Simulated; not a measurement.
# Au_Li (0) in a 54-atom cell of LiF (Fm-3m), part 2 of 2

How does the lattice of LiF (Fm-3m) respond to Au_Li at charge 0, and which states lie at the filling edge? The model is a cell of 54 host atoms with 1 Li taken out and 1 Au put in.

Plane-wave PAW DFT, PBEsol; relaxation and single points of a defect supercell.

So far: The starting structure; Relaxation, PBEsol.

### Step 3. Single point

Level of this step: plane-wave PAW DFT, PBEsol; single point of a neutral defect supercell on the structure relaxed with PBEsol; PAW set soft_1.

The relaxed structure is kept and the sampling changed to a 2×2×2 shifted mesh. This run also reports how far each state near the gap is spread.

The sampling is now a 2×2×2 shifted mesh.

q0.point/input.yaml

```yaml
crystal:
  checkpoint: "../q0.relax.run"
  host: checkpoint
basis:
  ecutwfc: 420
  xc_grid: 2
hamiltonian:
  xc: pbesol
  pseudopotentials: { kind: paw, paw: { folder: soft_1 }, xc_functional: pbe }
kpoints:
  mp_grid: { grid: [2, 2, 2], shift: [0.5, 0.5, 0.5] }
scf:
  occupations: { method: fermi_dirac, width: 0.01 }
  max_iter: 60
output:
  forces: true
  eigenvalues: true
  charged_corrections:
    epsilon: 2.09
    static_epsilon: 9.46
    defect_position: [0.666667, 0.666667, 0.333333]
  eigenstates: { localisation: true }
  populations: true
  band_densities: [{ bands: [v1, v1] }, { bands: [c1, c1] }]
  write_density: true
  write_potential: true
  volumetric_format: npy
checkpoint:
  read: "../q0.relax.run"
  write: "../q0.point.run"
  compress: false
  write_wavefunctions: false
  write_every: 100000
```

Run with:

```console
$ dft run input.yaml --threads 4 --pin off --max-ram 7536MiB --backend cpu --events-out ev --progress --plain --runs-dir out
```

Numbers of over 12 decimals in the logs are rounded to 6 here.

Log:

```text
[...]
crystal.checkpoint: the structure is that of <dir>, a `relax` run, at its step 6: its result, under pbesol at a charge of 0 e; 54 atoms read, 0 with a starting moment; crystal.structure_sha256 for this input is
[...]
Crystal: 54 atoms, lattice volume = 434.138 Å³
Basis set: ecut = 420 eV, 8441 PW (Γ), exchange–correlation on 120×120×120 points (8 copies of the dense FFT grid, shifted against one another)
Bands: 197, of which v1, the nominal top of the filled ones, is band 143 counted from 1 (142 counted from 0)
Symmetry: 1 space group operations
[...]
k-points: 4 of 8 (time reversal used)
[...]
Stability of the state it starts from, as read at its close in the unpolarized treatment: not read negative (Ritz values of 1 − χ₀K, real part plus size of imaginary part, from 1.1 to 1.3, by its mixing steps under no symmetry)
[...]
iter 1 solved again at ethr=8.40e-7 eV; its pass at ethr=3.10e-3 eV (dr2=2.40e-3 eV) is discarded
[...]
SCF iter   6: F=-39974.868935 eV  HF=-39974.868935 eV  |F-HF|=4.37e-9  |Δ(HF+E_count)|=   1.02e-8  Δρ=1.16e-6  dr2=6.92e-9  ethr=1.51e-11  ⟨swp⟩=17.2  Hψ=5706  notcnv=0
SCF 1 converged in 6 iterations: F = -39974.868935 eV  dr2 = 6.92e-9
[...]
SCF converged after 6 iterations
Free energy (F): -39974.868935 eV
[...]
Internal energy: -39974.868935 eV  (E = F + TS)
E sigma→0 (E₀):  -39974.868935 eV
Fermi energy:    6.551668 eV
[...]
--- Forces (eV/Å), atoms counted from 1 ---
  atom   1  Li     0.00020601     0.00100817     0.00392760
  atom   2  F     -0.00986451    -0.00873558     0.00026563
  [... 6 atoms left out ...]
  atom   9  Li     0.00310107    -0.00256461    -0.00014371
  [... 3 atoms left out ...]
  atom  13  Li     0.00286902     0.00052558    -0.00199824
  [... 14 atoms left out ...]
  atom  28  F      0.01634127     0.01411845     0.00547045
  [... 3 atoms left out ...]
  atom  32  F      0.01842351     0.00555915     0.01461860
  [... 1 atom left out ...]
  atom  34  F     -0.00309380    -0.01887558    -0.01877899
  [... 2 atoms left out ...]
  atom  37  Li    -0.00012002     0.00182401    -0.00163195
  [... 6 atoms left out ...]
  atom  44  F      0.00419772     0.01681015     0.01683712
  [... 1 atom left out ...]
  atom  46  F     -0.01826751    -0.00501908    -0.01790241
  [... 3 atoms left out ...]
  atom  50  F     -0.01606148    -0.01521225    -0.00258199
  atom  51  Au     0.00028066     0.00085060    -0.00100876
  [... 3 atoms left out ...]
  max |Σ_I F_I| component: 1.11e-6 eV/Å
--- Band table (eV) ---
[...]
[... further k-points left out ...]
--- Löwdin populations: 54 sites ---
  site symbol       q [e]
     0     Li      2.2205
     1      F      7.7206
  [... 6 atoms left out ...]
     8     Li      2.2268
  [... 3 atoms left out ...]
    12     Li      2.2268
  [... 14 atoms left out ...]
    27      F      7.6782
  [... 3 atoms left out ...]
    31      F      7.6784
  [... 1 atom left out ...]
    33      F      7.6783
  [... 2 atoms left out ...]
    36     Li      2.2268
  [... 6 atoms left out ...]
    43      F      7.6783
  [... 1 atom left out ...]
    45      F      7.6785
  [... 3 atoms left out ...]
    49      F      7.6784
    50     Au     18.3809
  [... 3 atoms left out ...]
  spilling = 0.005710 (of n_electrons = 286.000000)
--- Band densities, each state counted as filled ---
  window                                       electrons  max residual (eV)  cut levels
  bands: [v1, v1]                               2.000000             1.5e-9           0
  bands: [c1, c1]                               2.000000             2.3e-5           0
```

Wall time 29 s (4 threads of Arm Neoverse V1, shared host); peak memory 1.8 GiB.

Under PBEsol at a 2×2×2 shifted mesh the largest force component on this structure is 0.02 eV/Å.

From eigenstates.tsv, first k-point; energies on the run's zero. The participation number counts the atoms that a state is spread over, of 54; bands count from 0.

```csv
spin,band,energy (eV),occupation,participation,largest share on,share
both,137,1.762,2.00,26.8,F24,0.06
both,138,3.704,2.00,1.6,Au51,0.79
both,139,3.705,2.00,1.6,Au51,0.79
both,140,3.705,2.00,1.6,Au51,0.79
both,141,5.287,2.00,2.0,Au51,0.70
both,142,5.288,2.00,2.0,Au51,0.70
both,143,7.799,0.00,6.4,Au51,0.36
both,144,11.421,0.00,49.5,Au51,0.05
both,145,11.818,0.00,39.2,Au51,0.08
both,146,11.852,0.00,19.3,Au51,0.14
both,147,11.854,0.00,19.3,Au51,0.14
```

Under PBEsol at the first k-point of a 2×2×2 shifted mesh, the highest filled state is spread over 2 of 54 atoms, and the lowest empty one, 2.51 eV above it, is spread over 6 of 54 atoms.

Löwdin populations of the atoms near the centre, and their excess over far atoms of the same element, which can also hold differences between inequivalent host sites (the log counts sites from 0):

```csv
atom,distance from the centre (Å),electrons,excess
Au51,0.01,18.381,-
F50,2.28,7.678,-0.042
F44,2.28,7.678,-0.042
F32,2.29,7.678,-0.042
F46,2.29,7.679,-0.042
F34,2.29,7.678,-0.042
F28,2.29,7.678,-0.042
Li13,2.88,2.227,0.006
```

Smooth density of the highest filled band in the ac plane at fractional y = 0.667, through the centre, with atoms of Li and Au within 0.45 Å of it.

Ten steps, logarithmic in the rise over the least value, from '_' (0.00 Å⁻³) to '@' (0.61 Å⁻³), each cell a mean:
```
________________________________________________
________________________________________________
________________________________________________
________________________________________________
________________________________________________
________________________________________________
________________________________________________
________________________________________________
________________________________________________
________________________________________________
________________________________________________
________________________..::::::..______________
________________________::==++++==..____________
______________________..--++##%%**==..__________
______________________..--**%%@@%%##==..________
________________________--**%%@@@@%%##--..______
________________________..==##%%@@@@%%++::______
__________________________..==**%%%%##++::______
____________________________..==****++==::______
______________________________..::----::..______
__________________________________....__________
________________________________________________
________________________________________________
________________________________________________
```
Columns run along a (8.5 Å), rows up along c (8.5 Å). Atoms in or near the plane, at fractional coordinates: Li at (0.01, 0.99), Li at (0.01, 0.33), Li at (0.00, 0.67), Li at (0.33, 0.00), Li at (0.33, 0.33), Li at (0.33, 0.67), Li at (0.67, 0.99), Au at (0.67, 0.33), Li at (0.67, 0.67).

Smooth density of the lowest empty band in the ac plane at fractional y = 0.667, through the centre, with atoms of Li and Au within 0.45 Å of it.

Ten steps, logarithmic in the rise over the least value, from '_' (0.00 Å⁻³) to '@' (0.41 Å⁻³), each cell a mean:
```
....____________________________..______________
________________________________________________
________________________________________________
________________________________________________
________________________________________________
________________________________________________
______________..________________________________
______________..________________..______________
__________________..............________________
__________________..::::::::::::::..____________
________________..::----========--::..__________
________________..::--==++++++++++==::..________
________________..::--++**********++==::..______
________________..::--++****++==****++==::..____
__________________::--++****::**++++**++--::..__
..____________..__..--==****--@@@@******++--::__
____________________::--++**++**@@**==**++==::..
____________________..::--++**++==--++**++==::..
______________________..::--++**********++==::..
________________________..::--++********++==::..
__________________________..::--====++++==--::..
____________________________..::::----------::..
________________________________..::::::::::....
____________________________________........____
```
Columns run along a (8.5 Å), rows up along c (8.5 Å). Atoms in or near the plane, at fractional coordinates: Li at (0.01, 0.99), Li at (0.01, 0.33), Li at (0.00, 0.67), Li at (0.33, 0.00), Li at (0.33, 0.33), Li at (0.33, 0.67), Li at (0.67, 0.99), Au at (0.67, 0.33), Li at (0.67, 0.67).

Electrostatic potential energy in the ac plane at fractional y = 0.667, through the centre, with atoms of Li and Au within 0.45 Å of it. With pseudopotentials it is smooth inside the atoms' cores, unlike the true potential.

Ten even steps from '0' (-34 eV) to '9' (9 eV), each cell a mean:
```
126999841379998313799984
557999986579999755799998
988999999899999988899999
999999999999999999999999
999999999999999999999999
899998768999997689999977
479998423799985237999852
048999510489996103899961
137999841379998413799984
657999986689999866899998
989999999999999999999999
999999999999999999999999
999999999999976689999999
899998778999841137999987
379998534899830002799863
037998510489950000389961
126999731379983000179985
657999975589997200169998
989999999899999853479999
999999999999999998899999
999999999999999999999999
899999778999998789999987
479998534799985358999863
048999510489995114899961
```
Columns run along a (8.5 Å; values clipped at the 3rd and 97th percentile), rows up along c (8.5 Å). Atoms in or near the plane, at fractional coordinates: Li at (0.01, 0.99), Li at (0.01, 0.33), Li at (0.00, 0.67), Li at (0.33, 0.00), Li at (0.33, 0.33), Li at (0.33, 0.67), Li at (0.67, 0.99), Au at (0.67, 0.33), Li at (0.67, 0.67).

From the caveats of place-levels on the PBEsol run of this state at a 2×2×2 shifted mesh, each cut to its opening words:

- charge 0: its alignment with the host at atomic sites is doubtful: the cell is too small to show whether the defect's potential has decayed: take a larger one

### Step 4. What came out

| Quantity | Value |
| --- | --- |
| charge | 0 |
| total moment | none, the run has no spin polarisation |
| energy gained in the first finished relaxation of this state as set up | 5.71 eV, from the randomly displaced start |
| largest displacement from the ideal sites | 0.28 Å |
| neighbours of Au51 | F 2.29, F 2.29, F 2.29, F 2.29, F 2.29, F 2.29 Å |
| move of Au51 off its site | 0.00 Å |
| highest filled state at the first k-point | spread over 2 of 54 atoms |
| lowest empty state at the first k-point | 2.51 eV above it, spread over 6 of 54 atoms |

**Reading.** At charge 0 the cell relaxes by 5.71 eV from its start (a figure that depends in part on that start) in its first finished relaxation; after the last one (PBEsol) atoms stand up to 0.28 Å from the ideal sites; at the first k-point the highest filled state is spread over 2 of 54 atoms and the lowest empty one lies 2.51 eV above it. place-levels (PBEsol) holds charge 0 at 0 μB, and puts (+1/0) at 2.85 eV and (0/−1) at 6.06 eV above the valence top, with a gap of 9.06 eV. The energy fell by 5.712 eV from the randomly displaced start; against the sites as typed, F28 ends farthest off, by 0.28 Å, once the mean shift is taken out. Keep in mind: the images are only 8.5 Å apart; PBEsol makes the gap too small and tends to spread out bound carriers; spin–orbit coupling, which can matter with heavy atoms, is left out.

[Logs are printed without paths, hosts, clocks, repeated set-up lines and the standing remarks that a program may print on its own settings, such as how far it seeks lower states.]

[Hosts, paths, dates, database ids (printed as entryN), source tags and the programs' standing remarks are cut or masked in the printed files.]

[A defect's name tells the site on which it was built; relaxed atoms can leave that site.]

[For some hosts the program warned that the k-mesh of the response run may be too coarse for force constants and the static dielectric constant; such warnings are not shown here.]
